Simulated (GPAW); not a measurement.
Two runs for the P K edge of atom 2 in KPF6 (R-3). Run A: GPAW, LDA, full core hole (charged cell), 24-atom cell with 7.0 Å between holes, 3×3×3 k points, dipole transitions, Gaussian full width 0.9 eV up to 4 eV, rising linearly to 3.5 eV at 25 eV. Run B differs in one choice.

Energy from the lowest empty level; intensity scaled to a mean of 1 over the first 20 eV:

| E (eV) | A | B |
| --- | --- | --- |
| -2.0 | 0.00 | 0.00 |
| -1.5 | 0.00 | 0.00 |
| -1.0 | 0.00 | 0.00 |
| -0.5 | 0.00 | 0.00 |
| 0.0 | 0.00 | 0.00 |
| 0.5 | 0.00 | 0.01 |
| 1.0 | 0.00 | 0.00 |
| 1.5 | 0.00 | 0.00 |
| 2.0 | 0.00 | 0.00 |
| 2.5 | 0.01 | 0.00 |
| 3.0 | 0.50 | 0.03 |
| 3.5 | 6.05 | 0.82 |
| 4.0 | 15.51 | 5.94 |
| 4.5 | 8.82 | 12.64 |
| 5.0 | 1.54 | 9.22 |
| 5.5 | 0.31 | 2.74 |
| 6.0 | 0.37 | 0.83 |
| 6.5 | 0.54 | 0.75 |
| 7.0 | 0.64 | 0.79 |
| 7.5 | 0.67 | 0.81 |
| 8.0 | 0.59 | 0.80 |
| 8.5 | 0.41 | 0.60 |
| 9.0 | 0.23 | 0.33 |
| 9.5 | 0.14 | 0.17 |
| 10.0 | 0.11 | 0.11 |
| 10.5 | 0.10 | 0.10 |
| 11.0 | 0.08 | 0.09 |
| 11.5 | 0.07 | 0.08 |
| 12.0 | 0.07 | 0.07 |
| 12.5 | 0.07 | 0.06 |
| 13.0 | 0.08 | 0.07 |
| 13.5 | 0.09 | 0.08 |
| 14.0 | 0.11 | 0.11 |
| 14.5 | 0.14 | 0.15 |
| 15.0 | 0.18 | 0.18 |
| 15.5 | 0.22 | 0.22 |
| 16.0 | 0.26 | 0.24 |
| 16.5 | 0.28 | 0.25 |
| 17.0 | 0.28 | 0.24 |
| 17.5 | 0.27 | 0.24 |
| 18.0 | 0.26 | 0.23 |
| 18.5 | 0.24 | 0.23 |
| 19.0 | 0.24 | 0.23 |
| 19.5 | 0.24 | 0.24 |
| 20.0 | 0.24 | 0.25 |
| 20.5 | 0.26 | 0.27 |
| 21.0 | 0.28 | 0.29 |
| 21.5 | 0.31 | 0.31 |
| 22.0 | 0.33 | 0.34 |
| 22.5 | 0.36 | 0.35 |
| 23.0 | 0.37 | 0.36 |
| 23.5 | 0.37 | 0.35 |
| 24.0 | 0.35 | 0.34 |
| 24.5 | 0.33 | 0.31 |
| 25.0 | 0.30 | 0.29 |
| 25.5 | 0.28 | 0.26 |
| 26.0 | 0.26 | 0.24 |
| 26.5 | 0.25 | 0.23 |
| 27.0 | 0.25 | 0.24 |
| 27.5 | 0.25 | 0.25 |
| 28.0 | 0.27 | 0.27 |
| 28.5 | 0.28 | 0.29 |
| 29.0 | 0.30 | 0.31 |
| 29.5 | 0.32 | 0.34 |
| 30.0 | 0.33 | 0.36 |
| 30.5 | 0.35 | 0.37 |
| 31.0 | 0.36 | 0.39 |
| 31.5 | 0.38 | 0.40 |
| 32.0 | 0.39 | 0.41 |

What was changed?
a) the size of the supercell
b) the broadening
c) the plane-wave cutoff
d) the volume of the cell

(a): run B changes the supercell atoms from 24 to 8, and the k mesh follows the cell. The scaled spectrum changes by 74 % r.m.s. A shift of +0.6 eV leaves 18 %. The highest intensity below 16 eV goes from 4.1 eV (15.57) to 4.6 eV (12.87). Other settings could leave a like mark; this is the one that was changed.

Measured cost of the runs behind these results (GPAW, LDA, KPF6, cutoff 500 eV), all on 4 MPI ranks of Arm Neoverse V2, shared host:

| run | atoms | k-mesh | spectrum's k-mesh | empty bands | core hole | wall time |
| --- | --- | --- | --- | --- | --- | --- |
| SCF | 8 | 6×6×6 | – | – | – | 41 s |
| core-level spectrum | 24 | 2×2×2 | 3×3×3 | 185 | FCH | 6.6 min |
| core-level spectrum | 8 | 3×3×3 | 4×4×4 | 64 | FCH | 46 s |

[Hosts, paths, dates, database ids (printed as entryN), source tags and the programs' standing remarks are cut or masked in the printed files.]

[Lists of maxima count a maximum above −3 eV only where it reaches 4 % of the highest in the window and stands out from its surroundings by 2 % of it (1.5 % where it reaches 55 %); shoulders and weaker maxima are passed over, and of the rest the first, up to two pre-edge ones and the few strongest are named.]
